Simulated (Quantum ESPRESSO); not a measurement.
# ZnSe (Stilleite): third-order response

Wanted: vibrational spectra of ZnSe (Stilleite) from linear and non-linear response.

Main program and level: Quantum ESPRESSO 8.0 development, patched; DFT LDA, scalar-relativistic, plane waves, PseudoDojo norm-conserving pseudopotentials.

**Measured values to reproduce.**

For ZnSe, zincblende (pure ZnSe, earlier work), “Phonon-based partition of (ZnSe-like) semiconductor mixed crystals on approach to their pressure-induced structural transition” (2020, arxiv:2008.07187) quotes earlier work: Raman mode (TO) about 207 cm⁻¹ [Literature Raman frequency quoted as a normalising parameter in the cross-section model].

## Step 1: The starting structure

Symmetry: F-43m, No. 216, cubic system. Conventional cell: a = 5.668 Å, b = 5.668 Å, c = 5.668 Å, α = 90.00°, β = 90.00°, γ = 90.00°. Nearest to Zn lie 4 Se at 2.45 Å. Nearest to Se lie 4 Zn at 2.45 Å. Farther neighbours and most contacts between anions are not listed.

## Step 2: A first look

Before anything dear is run, a loose run with smearing shows whether this is a metal and how far the cell is from rest.

probe.in reads:

```
&control
   calculation = 'scf'
   prefix = 'x'
   outdir = './tmp'
   pseudo_dir = './pseudo'
   tprnfor = .true.
   tstress = .true.
   verbosity = 'high'
/
&system
   ibrav = 0
   nat = 2
   ntyp = 2
   ecutwfc = 86.0
   occupations = 'smearing'
   smearing = 'gaussian'
   degauss = 0.01
/
&electrons
   conv_thr = 1.0d-07
   mixing_beta = 0.7
   electron_maxstep = 100
/
ATOMIC_SPECIES
 Zn     65.3800  Zn.upf
 Se     78.9710  Se.upf
CELL_PARAMETERS angstrom
    -2.833800000    0.000000000    2.833800000
     0.000000000    2.833800000    2.833800000
    -2.833800000    2.833800000    0.000000000
ATOMIC_POSITIONS crystal
 Zn     0.000000000   0.000000000   0.000000000
 Se     0.250000000   0.250000000   0.250000000
K_POINTS automatic
 6 6 6 0 0 0
```

Launch:

```
$ OMP_NUM_THREADS=1 mpirun -n 4 pw.x -nk 4 -in probe.in > probe.out
```

What it wrote:

```text
[banners, grids, parts of the stress and lines that vanish by symmetry left out]
Program PWSCF v.8.0dev
     WARNING: in Zn.upf r*V + 2Z of the local potential grows by 2.5E-04 Ry bohr beyond 6 bohr.
     This is noise, and it is removed from  9.08 to  12.95 bohr, as mend_local_tail asks.
[...]
kinetic-energy cutoff     =      86.0000  Ry
     charge density cutoff     =     344.0000  Ry
     scf convergence threshold =      1.0E-07
[...]
Exchange-correlation= SLA-PW-NOGX-NOGC
                           (   1   4   0   0   0   0   0)
[...]
24 Sym. Ops. (no inversion) found
[...]
(     0          1          0      )
                  (     0          0          1      )
[...]
(  0.0000000  1.0000000  0.0000000 )
                  (  0.0000000  0.0000000  1.0000000 )
[...]
(  0.0000000  1.0000000  0.0000000 )
[...]
(    -1          0          1      )
                  (    -1          0          0      )
[...]
(  0.0000000  0.0000000  1.0000000 )
                  (  0.0000000 -1.0000000  0.0000000 )
[...]
number of k points=    16  Gaussian smearing, width (Ry)=  0.0100
[...]
End of self-consistent calculation
[...]
the Fermi energy is     8.5927 ev
!    total energy              =    -660.30250156 Ry
[...]
convergence has been achieved in   7 iterations
[...]
atom    1 type  1   force =    -0.00000000   -0.00000000   -0.00000000
     atom    2 type  2   force =     0.00000000    0.00000000    0.00000000
[...]
Total force =     0.000000     Total SCF correction =     0.000000
[...]
total   stress  (Ry/bohr**3)                   (kbar)     P=      -34.41
[...]
XML data file, charge density, pseudopotentials, collected wavefunctions

   JOB DONE.
```

Run time: 15 s. Hardware: 4 MPI ranks of AMD EPYC (Zen 3), shared host.

Read from the output:

| Property | Result |
| --- | --- |
| volume per atom | 22.76 Å³ |
| pressure | -3.441 GPa |
| gap on the k-mesh | 1.028 eV |

A gap of 1.0 eV opens on this mesh, so the crystal is taken as an insulator; the start stands at -3.4 GPa.

## Step 3: Relaxation

The relaxation runs at a cutoff a fifth above that of the response, since stress converges more slowly with the basis than frequencies do. Forces and stress are brought to rest with tight thresholds.

relax.in reads:

```
&control
   calculation = 'vc-relax'
   prefix = 'x'
   outdir = './tmp'
   pseudo_dir = './pseudo'
   tprnfor = .true.
   tstress = .true.
   forc_conv_thr = 2.0d-05
   etot_conv_thr = 1.0d-07
   nstep = 40
/
&system
   ibrav = 0
   nat = 2
   ntyp = 2
   ecutwfc = 103
   occupations = 'fixed'
   nbnd = 20
/
&electrons
   conv_thr = 1.0d-11
   mixing_beta = 0.7
   electron_maxstep = 100
/
&ions
/
&cell
   press_conv_thr = 0.2
/
ATOMIC_SPECIES
 Zn     65.3800  Zn.upf
 Se     78.9710  Se.upf
CELL_PARAMETERS angstrom
    -2.833800000    0.000000000    2.833800000
     0.000000000    2.833800000    2.833800000
    -2.833800000    2.833800000    0.000000000
ATOMIC_POSITIONS crystal
 Zn     0.000000000   0.000000000   0.000000000
 Se     0.250000000   0.250000000   0.250000000
K_POINTS automatic
 8 8 8 0 0 0
```

Launch:

```
$ OMP_NUM_THREADS=1 mpirun -n 4 pw.x -nk 4 -in relax.in > relax.out
```

What it wrote:

```text
[banners, grids, parts of the stress and lines that vanish by symmetry left out]
[banner, memory and clock lines left out]
Program PWSCF v.8.0dev

[...]
kinetic-energy cutoff     =     103.0000  Ry
     charge density cutoff     =     412.0000  Ry
     scf convergence threshold =      1.0E-11
[...]
energy convergence thresh.=      1.0E-07
     force convergence thresh. =      2.0E-05
     press convergence thresh. =      2.0E-01
     Exchange-correlation= SLA-PW-NOGX-NOGC
                           (   1   4   0   0   0   0   0)
[...]
24 Sym. Ops. (no inversion) found
[...]
number of k points=    29
[...]
End of self-consistent calculation
[...]
highest occupied, lowest unoccupied level (ev):     8.0656    9.0956
!    total energy              =    -660.30299010 Ry
[...]
convergence has been achieved in  10 iterations
[...]
atom    1 type  1   force =     0.00000000    0.00000000   -0.00000000
     atom    2 type  2   force =     0.00000000    0.00000000    0.00000000
     Total force =     0.000000     Total SCF correction =     0.000000
[...]
total   stress  (Ry/bohr**3)                   (kbar)     P=      -34.37
[...]
number of bfgs steps    =   0
[...]
CELL_PARAMETERS (angstrom)
[...]
ATOMIC_POSITIONS (crystal)
Zn              -0.0000000000        0.0000000000        0.0000000000
Se               0.2500000000        0.2500000000        0.2500000000
[...]
New effective cutoffs (rho, wfc):  416.47  104.20
[...]
End of self-consistent calculation
[...]
highest occupied, lowest unoccupied level (ev):     8.3370    9.4374
!    total energy              =    -660.30405726 Ry
[...]
convergence has been achieved in   6 iterations
[...]
atom    1 type  1   force =     0.00000000    0.00000000   -0.00000000
     atom    2 type  2   force =     0.00000000    0.00000000    0.00000000
     Total force =     0.000000     Total SCF correction =     0.000000
[...]
total   stress  (Ry/bohr**3)                   (kbar)     P=      -24.16
[...]
number of bfgs steps    =   1
[...]
CELL_PARAMETERS (angstrom)
[...]
ATOMIC_POSITIONS (crystal)
Zn              -0.0000000000       -0.0000000000        0.0000000000
Se               0.2500000000        0.2500000000        0.2500000000
[...]
New effective cutoffs (rho, wfc):  423.91  106.07
[...]
End of self-consistent calculation
[...]
highest occupied, lowest unoccupied level (ev):     8.7574    9.9662
!    total energy              =    -660.30490709 Ry
[...]
convergence has been achieved in  10 iterations
[...]
atom    1 type  1   force =    -0.00000000    0.00000000    0.00000000
     atom    2 type  2   force =    -0.00000000   -0.00000000    0.00000000
     Total force =     0.000000     Total SCF correction =     0.000000
[...]
total   stress  (Ry/bohr**3)                   (kbar)     P=       -7.03
[...]
number of bfgs steps    =   2
[...]
CELL_PARAMETERS (angstrom)
[...]
ATOMIC_POSITIONS (crystal)
[...]
New effective cutoffs (rho, wfc):  426.94  106.82
[...]
End of self-consistent calculation
[...]
highest occupied, lowest unoccupied level (ev):     8.9304   10.1835
!    total energy              =    -660.30497743 Ry
[...]
convergence has been achieved in   8 iterations
[...]
atom    1 type  1   force =     0.00000000    0.00000000    0.00000000
     atom    2 type  2   force =     0.00000000   -0.00000000    0.00000000
     Total force =     0.000000     Total SCF correction =     0.000000
[...]
total   stress  (Ry/bohr**3)                   (kbar)     P=        0.49
[...]
number of bfgs steps    =   3
[...]
CELL_PARAMETERS (angstrom)
[...]
ATOMIC_POSITIONS (crystal)
[...]
New effective cutoffs (rho, wfc):  426.74  106.78
[...]
End of self-consistent calculation
[...]
highest occupied, lowest unoccupied level (ev):     8.9191   10.1694
!    total energy              =    -660.30497776 Ry
[...]
convergence has been achieved in   6 iterations
[...]
atom    1 type  1   force =     0.00000000    0.00000000    0.00000000
     atom    2 type  2   force =     0.00000000    0.00000000   -0.00000000
     Total force =     0.000000     Total SCF correction =     0.000000
[...]
total   stress  (Ry/bohr**3)                   (kbar)     P=       -0.01
[...]
number of bfgs steps    =   4
[...]
small trust_radius: resetting bfgs history
[...]
CELL_PARAMETERS (angstrom)
[...]
ATOMIC_POSITIONS (crystal)
[...]
New effective cutoffs (rho, wfc):  426.75  106.78
[...]
End of self-consistent calculation
[...]
highest occupied, lowest unoccupied level (ev):     8.9192   10.1694
!    total energy              =    -660.30497776 Ry
[...]
convergence has been achieved in   2 iterations
[...]
atom    1 type  1   force =     0.00000000    0.00000000    0.00000000
     atom    2 type  2   force =     0.00000000    0.00000000    0.00000000
     Total force =     0.000000     Total SCF correction =     0.000000
[...]
total   stress  (Ry/bohr**3)                   (kbar)     P=       -0.01
[...]
bfgs converged in   6 scf cycles and   5 bfgs steps
[...]
End of BFGS Geometry Optimization
     Final enthalpy           =    -660.3049777620 Ry
     File ./tmp/x.bfgs deleted, as requested
[...]
CELL_PARAMETERS (angstrom)
[...]
ATOMIC_POSITIONS (crystal)
Zn              -0.0000000000       -0.0000000000        0.0000000000
Se               0.2500000000        0.2500000000        0.2500000000
[...]
Final scf calculation at the relaxed structure.
[...]
kinetic-energy cutoff     =     103.0000  Ry
     charge density cutoff     =     412.0000  Ry
     scf convergence threshold =      1.0E-13
[...]
press convergence thresh. =      2.0E-01
     Exchange-correlation= SLA-PW-NOGX-NOGC
                           (   1   4   0   0   0   0   0)
[...]
24 Sym. Ops. (no inversion) found
[...]
number of k points=    29
[...]
End of self-consistent calculation
[...]
highest occupied, lowest unoccupied level (ev):     8.9192   10.1695
!    total energy              =    -660.30497045 Ry
[...]
convergence has been achieved in  11 iterations
[...]
atom    1 type  1   force =     0.00000000    0.00000000    0.00000000
     atom    2 type  2   force =     0.00000000    0.00000000    0.00000000
     Total force =     0.000000     Total SCF correction =     0.000000
[...]
total   stress  (Ry/bohr**3)                   (kbar)     P=        0.01
[...]
XML data file, charge density, pseudopotentials, collected wavefunctions
```

Wall time 3.1 min (4 MPI ranks).

Relaxation path:

```tsv
step	energy less that of the first step (eV)	largest force (eV/Å)	pressure (GPa)	volume (Å³)
1	0.0000	0.0000	-3.44	45.51
2	-0.0145	0.0000	-2.42	44.72
3	-0.0261	0.0000	-0.70	43.55
4	-0.0270	0.0000	0.05	43.09
5	-0.0270	0.0000	0.00	43.11
6	-0.0270	0.0000	0.00	43.11
7	-0.0269	0.0000	0.00	43.11
```

```tsv
conventional cell, symmetrised	before	after	change
a (Å)	5.668	5.566	-1.8 %
b (Å)	5.668	5.566	-1.8 %
c (Å)	5.668	5.566	-1.8 %
volume (Å³/atom)	22.76	21.56	-5.3 %
```

The relaxed structure:

```xyz
2
Lattice="-2.7831 0.0000 2.7831 0.0000 2.7831 2.7831 -2.7831 2.7831 0.0000" Properties=species:S:1:pos:R:3 pbc="T T T"
Zn    0.0000    0.0000    0.0000
Se   -1.3916    1.3916    1.3916
```

The last row of the table of steps is pw.x's closing run on a basis chosen anew for the final cell, so its energy can jump.

This step gave:

```yaml
volume_per_atom: 21.56 Å³
pressure: 0.001 GPa
gap_on_the_k_mesh: 1.250 eV
```

The volume changes by -5.3 % from the cell with which this run began.

## Step 4: Ground state

The response is built on this ground state, so it is converged far tighter than an energy would need. With a gap, occupations are fixed, which also allows the response to an electric field.

scf.in reads:

```
&control
   calculation = 'scf'
   prefix = 'x'
   outdir = './tmp'
   pseudo_dir = './pseudo'
   tprnfor = .true.
   tstress = .true.
/
&system
   ibrav = 0
   nat = 2
   ntyp = 2
   ecutwfc = 86.0
   occupations = 'fixed'
   nbnd = 20
/
&electrons
   conv_thr = 1.0d-12
   mixing_beta = 0.7
   electron_maxstep = 100
/
ATOMIC_SPECIES
 Zn     65.3800  Zn.upf
 Se     78.9710  Se.upf
CELL_PARAMETERS angstrom
    -2.783120605    0.000000000    2.783120605
     0.000000000    2.783120605    2.783120605
    -2.783120605    2.783120605    0.000000000
ATOMIC_POSITIONS crystal
 Zn     0.000000000   0.000000000   0.000000000
 Se     0.250000000   0.250000000   0.250000000
K_POINTS automatic
 8 8 8 0 0 0
```

Launch:

```
$ OMP_NUM_THREADS=1 mpirun -n 4 pw.x -nk 4 -in scf.in > scf.out
```

What it wrote:

```text
[banners, grids, parts of the stress and lines that vanish by symmetry left out]
[banner, memory and clock lines left out]
Program PWSCF v.8.0dev

[...]
kinetic-energy cutoff     =      86.0000  Ry
     charge density cutoff     =     344.0000  Ry
     scf convergence threshold =      1.0E-12
[...]
Exchange-correlation= SLA-PW-NOGX-NOGC
                           (   1   4   0   0   0   0   0)
[...]
24 Sym. Ops. (no inversion) found
[...]
number of k points=    29
[...]
End of self-consistent calculation
[...]
highest occupied, lowest unoccupied level (ev):     8.9192   10.1696
!    total energy              =    -660.30493125 Ry
[...]
convergence has been achieved in  11 iterations
[...]
atom    1 type  1   force =     0.00000000    0.00000000   -0.00000000
     atom    2 type  2   force =     0.00000000   -0.00000000    0.00000000
     Total force =     0.000000     Total SCF correction =     0.000000
[...]
total   stress  (Ry/bohr**3)                   (kbar)     P=       -0.01
[...]
XML data file, charge density, pseudopotentials, collected wavefunctions
```

It took 32 s on 4 MPI ranks.

Numbers from this step:

* pressure: -0.001 GPa

The cell stands at -0.001 GPa, close enough for phonons.

(Continued in part 2 of 3.)

[Host names and launcher messages were left out of these logs when they were recorded.]

[Logs are printed without paths, hosts, clocks, repeated set-up lines and the standing remarks that a program may print on its own settings, such as how far it seeks lower states.]

[Hosts, paths, dates, database ids (printed as entryN), source tags and the programs' standing remarks are cut or masked in the printed files.]
